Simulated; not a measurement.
# Computing U for Mn in MnAu4

Linear response gives U from how a shell's filling answers a small shift of its potential. The runs below do this for MnAu4.

Calculated with an electronic-structure code; functionals named at each step; plane waves, collinear spin, no spin–orbit coupling.

This is a report of a sequence of runs, with most program output left out.

In doubt: warnings of the run leave room for a lower electronic state (in some of the runs), so energies may not be the lowest and differences between runs may mislead.

## (1) The starting structure

It takes space group I4/m (No. 87, tetragonal). Conventional cell: a = 6.531 Å, b = 6.531 Å, c = 4.002 Å, α = 90.00°, β = 90.00°, γ = 90.00°. Nearest to Mn lie 12 Au at 2.86 to 2.93 Å. Au has 9 Au at 2.85 to 2.98 Å and 3 Mn at 2.86 to 2.93 Å nearest. Farther neighbours are not listed.

The cell comes from a database of computed structures, and need not be the one that the compound takes in experiment.

## (2) The reference order

The response depends on the magnetic state, so a state is chosen first.

2 starts were run under PBE; the lowest per atom is taken, and its run is shown. Energies are taken at zero occupation width.

Input file input.yaml:

```yaml
crystal:
  lattice:
    - [-3.265276648, 3.265276648, 2.00105868]
    - [3.265276648, -3.265276648, 2.00105868]
    - [3.265276648, 3.265276648, -2.00105868]
  atoms:
    - { symbol: Mn, position: [0.0, 0.0, 0.0], spin: 3.5 }
    - { symbol: Au, position: [0.601544962, 0.795388262, 0.396933225] }
    - { symbol: Au, position: [0.795388262, 0.398455038, 0.1938433] }
    - { symbol: Au, position: [0.204611738, 0.601544962, 0.8061567] }
    - { symbol: Au, position: [0.398455038, 0.204611738, 0.603066775] }
magnetization:
  spin_polarized: true
kpoints:
  mp_grid: { grid: [11, 11, 11] }
hamiltonian:
  xc: pbe
scf:
  occupations: { method: fermi_dirac, width: 0.09 }
output:
  eigenvalues: true
```

Started as:

```bash
$ dft run input.yaml --threads 2 --pin off --max-ram 5120MiB --backend cpu --events-out ev --progress --plain --runs-dir out
```

Elapsed: 70 s, on 2 threads of Arm Neoverse V1, shared host; peak memory 1.2 GiB.

| start | atoms | final state | energy (meV an atom) |
| --- | --- | --- | --- |
| parallel + | 5 | ferromagnetic | 0.0 |
| compensated q=(1/2,1/2,1/2) +− | 10 | antiferromagnetic | 18.8 |

Spin moment in the sphere by atom:

| atom | spin moment in the sphere (μB) |
| --- | --- |
| Mn1 | 4.01 |
| Au2 | 0.03 |
| Au3 | 0.03 |
| Au4 | 0.03 |
| Au5 | 0.03 |

Spin density of the compensated q=(1/2,1/2,1/2) +− start:

Spin density in the ac plane at fractional y = 0.000, with atoms of Mn within 0.2 Å of it.

Ten even steps from '_' (-6.4 e/Å³) to '@' (6.5 e/Å³), each cell a mean:
```
@@##++++==================--__..==================++++**
****++++++==================----====================++++
++++++++++============================================++
==++++++================================================
========================================================
========================================================
========================================================
========================================================
========================================================
========================================================
========================================================
========================================================
========================================================
==================================================++++==
++==============================================++++++++
++++============================================++++++++
**++++==================--::--==================++++**##
@@**++++================--____--==================++**@@
```
Columns run along a (10.1 Å), rows up along c (6.5 Å). Atoms in or near the plane, at fractional coordinates: Mn at (0.00, 0.00), Mn at (0.50, 0.00).

## (3) PBE

A run without U, to see what the plain functional makes of this start.

Changes to input.yaml since step 2:

```diff
@@ -6,3 +6,3 @@
   atoms:
-    - { symbol: Mn, position: [0.0, 0.0, 0.0], spin: 3.5 }
+    - { symbol: Mn, position: [0.0, 0.0, 0.0], spin: 4.4 }
     - { symbol: Au, position: [0.601544962, 0.795388262, 0.396933225] }
@@ -14,3 +14,3 @@
 kpoints:
-  mp_grid: { grid: [11, 11, 11] }
+  mp_grid: { grid: [12, 12, 12] }
 hamiltonian:
@@ -18,3 +18,3 @@
 scf:
-  occupations: { method: fermi_dirac, width: 0.09 }
+  occupations: { method: fermi_dirac, width: 0.1 }
 output:
```

Elapsed: 90 s, on 2 threads; peak memory 1.5 GiB.

Read from the output:

- magnetization: 4.14 μB
- final state: ferromagnetic
- largest moment: 4.012 μB

## (4) PBE, one cell

The cheapest recipe shifts the site in the one cell.

Changes to input.yaml since step 3:

```diff
@@ -14,5 +14,6 @@
 kpoints:
-  mp_grid: { grid: [12, 12, 12] }
+  mp_grid: { grid: [8, 8, 8] }
 hamiltonian:
   xc: pbe
+  hubbard: { sites: [{ species: Mn, l: d, u_eff: linear-response }] }
 scf:
```

It took 1.8 min on 2 threads; peak memory 1.1 GiB; 3.4 min of CPU time.

Site by site:

| site | electrons | χ₀ (1/eV) | χ (1/eV) | U (eV) |
| --- | --- | --- | --- | --- |
| Mn1 | 5.589 | -0.3933 | -0.1676 | 3.42 |

For Mn1 the on-site elements alone give 1/χ₀ − 1/χ = 3.42 eV, the inverses of the full matrices 3.42 eV, and the program reports 3.42 eV. The state, moments and gap printed next belong to the closing SCF at this U.

This step gave:

- magnetization: 4.531 μB
- final state: ferromagnetic
- largest moment: 4.425 μB

U on Mn is 3.42 eV. All images of the site are shifted together here, so the value is not converged.

## (5) PBE, q-mesh 2×2×2

A mesh of wavevectors stands for a supercell in which the shifted site is farther from its images.

Changes to input.yaml since step 4:

```diff
@@ -17,3 +17,5 @@
   xc: pbe
-  hubbard: { sites: [{ species: Mn, l: d, u_eff: linear-response }] }
+  hubbard:
+    sites: [{ species: Mn, l: d, u_eff: linear-response }]
+    lr: { qmesh: [2, 2, 2] }
 scf:
```

The job ended after 17 min (2 threads; peak memory 3.1 GiB).

Bare and screened response, and U:

| site | electrons | χ₀ (1/eV) | χ (1/eV) | U (eV) |
| --- | --- | --- | --- | --- |
| Mn1 | 5.589 | -0.5297 | -0.1742 | 3.84 |

For Mn1 the on-site elements alone give 1/χ₀ − 1/χ = 3.85 eV, the inverses of the full matrices 3.83 eV, and the program reports 3.84 eV, after an interpolation towards a dense mesh that it makes on unshifted meshes and on single cells of several shells. The state, moments and gap printed next belong to the closing SCF at this U.

This step gave:

```yaml
magnetization: 4.565 μB
final_state: ferromagnetic
largest_moment: 4.457 μB
```

U on Mn is 3.84 eV here against 3.42 eV (+12 %) in the run that differs in the way the response is sampled alone (PBE, one cell), at 9.6 times its CPU time. Only one of the two values carries the program's interpolation, which is part of the difference.

## (6) PBE, shifted q-mesh 2×2×2

A mesh of wavevectors stands for a supercell in which the shifted site is farther from its images; shifted off q = 0, it leaves out the wavevector at which all images move together.

Changes to input.yaml since step 5:

```diff
@@ -19,3 +19,3 @@
     sites: [{ species: Mn, l: d, u_eff: linear-response }]
-    lr: { qmesh: [2, 2, 2] }
+    lr: { qmesh: [2, 2, 2], qmesh_shift: [0.5, 0.5, 0.5] }
 scf:
```

Run time: 18 min. Hardware: 2 threads; peak memory 3.3 GiB.

Site by site:

| site | electrons | χ₀ (1/eV) | χ (1/eV) | U (eV) |
| --- | --- | --- | --- | --- |
| Mn1 | 5.589 | -0.5471 | -0.1749 | 3.89 |

For Mn1 the on-site elements alone give 1/χ₀ − 1/χ = 3.89 eV, the inverses of the full matrices 3.89 eV, and the program reports 3.89 eV. The state, moments and gap printed next belong to the closing SCF at this U.

Numbers from this step:

```
magnetization  : 4.568 μB
final state    : ferromagnetic
largest moment : 4.46 μB
```

U on Mn is 3.89 eV here against 3.84 eV (+1 %) in the run that differs in the way the response is sampled alone (PBE, q-mesh 2×2×2), at 1.1 times its CPU time. Only one of the two values carries the program's interpolation, which is part of the difference.

## (7) PBE, one cell, self-consistent

The one-shot value comes from a state without U, which may be far from the corrected one. Cycling feeds each U back until it stands.

Changes to input.yaml since step 6:

```diff
@@ -18,4 +18,4 @@
   hubbard:
-    sites: [{ species: Mn, l: d, u_eff: linear-response }]
-    lr: { qmesh: [2, 2, 2], qmesh_shift: [0.5, 0.5, 0.5] }
+    sites: [{ species: Mn, l: d, u_eff: self-consistent }]
+    lr: { max_cycles: 12 }
 scf:
```

The job ended after 6.4 min (2 threads; peak memory 1.1 GiB; 12 min of CPU time).

U by cycle:

| cycle | U put in (eV) | largest change (eV) |
| --- | --- | --- |
| 1 | 0 | 3.4 |
| 2 | 3.43 | 0.28 |
| 3 | 3.15 | 0.027 |
| 4 | 3.18 | 0.0027 |

The response of each shell:

| site | electrons | χ₀ (1/eV) | χ (1/eV) | U (eV) |
| --- | --- | --- | --- | --- |
| Mn1 | 5.380 | -0.1963 | -0.1209 | 3.17 |

For Mn1 the on-site elements alone give 1/χ₀ − 1/χ = 3.17 eV, the inverses of the full matrices 3.17 eV, and the program reports 3.17 eV. The state, moments and gap printed next belong to the closing SCF at this U.

Numbers from this step:

- magnetization: 4.51 μB
- final state: ferromagnetic
- largest moment: 4.404 μB

U on Mn is 3.17 eV here against 3.42 eV (-7 %) in the run that differs in self-consistency alone (PBE, one cell), at 3.6 times its CPU time. Both come from one cell, whose images are shifted too.

## (8) PBE, q-mesh 2×2×2, all-electron-atomic projectors

The orbitals on which electrons are counted define U, so another set of projectors gives another number.

Changes to input.yaml since step 7:

```diff
@@ -18,4 +18,5 @@
   hubbard:
-    sites: [{ species: Mn, l: d, u_eff: self-consistent }]
-    lr: { max_cycles: 12 }
+    sites: [{ species: Mn, l: d, u_eff: linear-response }]
+    projectors: all-electron-atomic
+    lr: { qmesh: [2, 2, 2] }
 scf:
```

The job ended after 17 min (2 threads; peak memory 3.1 GiB).

The run was stopped unfinished when the time set aside for it ran out, so what it printed is not taken as a result.

## (9) PBE, q-mesh 2×2×2, ortho-atomic projectors

Changes to input.yaml since step 8:

```diff
@@ -19,3 +19,3 @@
     sites: [{ species: Mn, l: d, u_eff: linear-response }]
-    projectors: all-electron-atomic
+    projectors: ortho-atomic
     lr: { qmesh: [2, 2, 2] }
```

The job ended after 5.5 min (2 threads; peak memory 3.1 GiB).

The run was stopped unfinished when the time set aside for it ran out, so what it printed is not taken as a result.

## (10) All values together

| run | k-mesh | state of the response | U(Mn) (eV) | largest moment at that U (μB) | CPU time |
| --- | --- | --- | --- | --- | --- |
| PBE | 12×12×12 | - | 0 | 4.01 | 2.9 min |
| PBE, one cell | 8×8×8 | chosen order | 3.42 | 4.42 | 3.4 min |
| PBE, q-mesh 2×2×2 | 8×8×8 | chosen order | 3.84 | 4.46 | 33 min |
| PBE, shifted q-mesh 2×2×2 | 8×8×8 | chosen order | 3.89 | 4.46 | 35 min |
| PBE, one cell, self-consistent | 8×8×8 | chosen order | 3.17 | 4.40 | 12 min |

## (11) Results

* U(Mn), one-shot value on the finest mesh: 3.89 eV
* U(Mn), self-consistent (one cell): 3.17 eV
* range of U(Mn) over these recipes: 3.17 to 3.89 eV

In words: Linear response puts U for Mn in MnAu4 at 3.9 eV (PBE, shifted q-mesh 2×2×2), and the recipes tried spread from 3.2 to 3.9 eV. The cheapest one-shot value (PBE, one cell) is 3.42 eV and that on the finest mesh (PBE, shifted q-mesh 2×2×2) 3.89 eV, -12 % apart, at 10 times the CPU time. Iterating U to self-consistency took 4 cycles and ends at 3.17 eV, against 3.42 eV in one shot on the same sampling. The magnetic states on which the responses were measured: chosen order; 2 starts finished among the 2 run to choose the order.

[Logs and program files are shortened in this print: banners, set-up blocks, solver, clock and traceback lines can be left out without a mark of their own.]

[Logs are printed without paths, hosts, clocks, repeated set-up lines and the standing remarks that a program may print on its own settings, such as how far it seeks lower states.]

[Hosts, paths, dates, database ids (printed as entryN), source tags and the programs' standing remarks are cut or masked in the printed files.]

[Where a cell is said to come from a database of computed structures, the database is the Materials Project.]
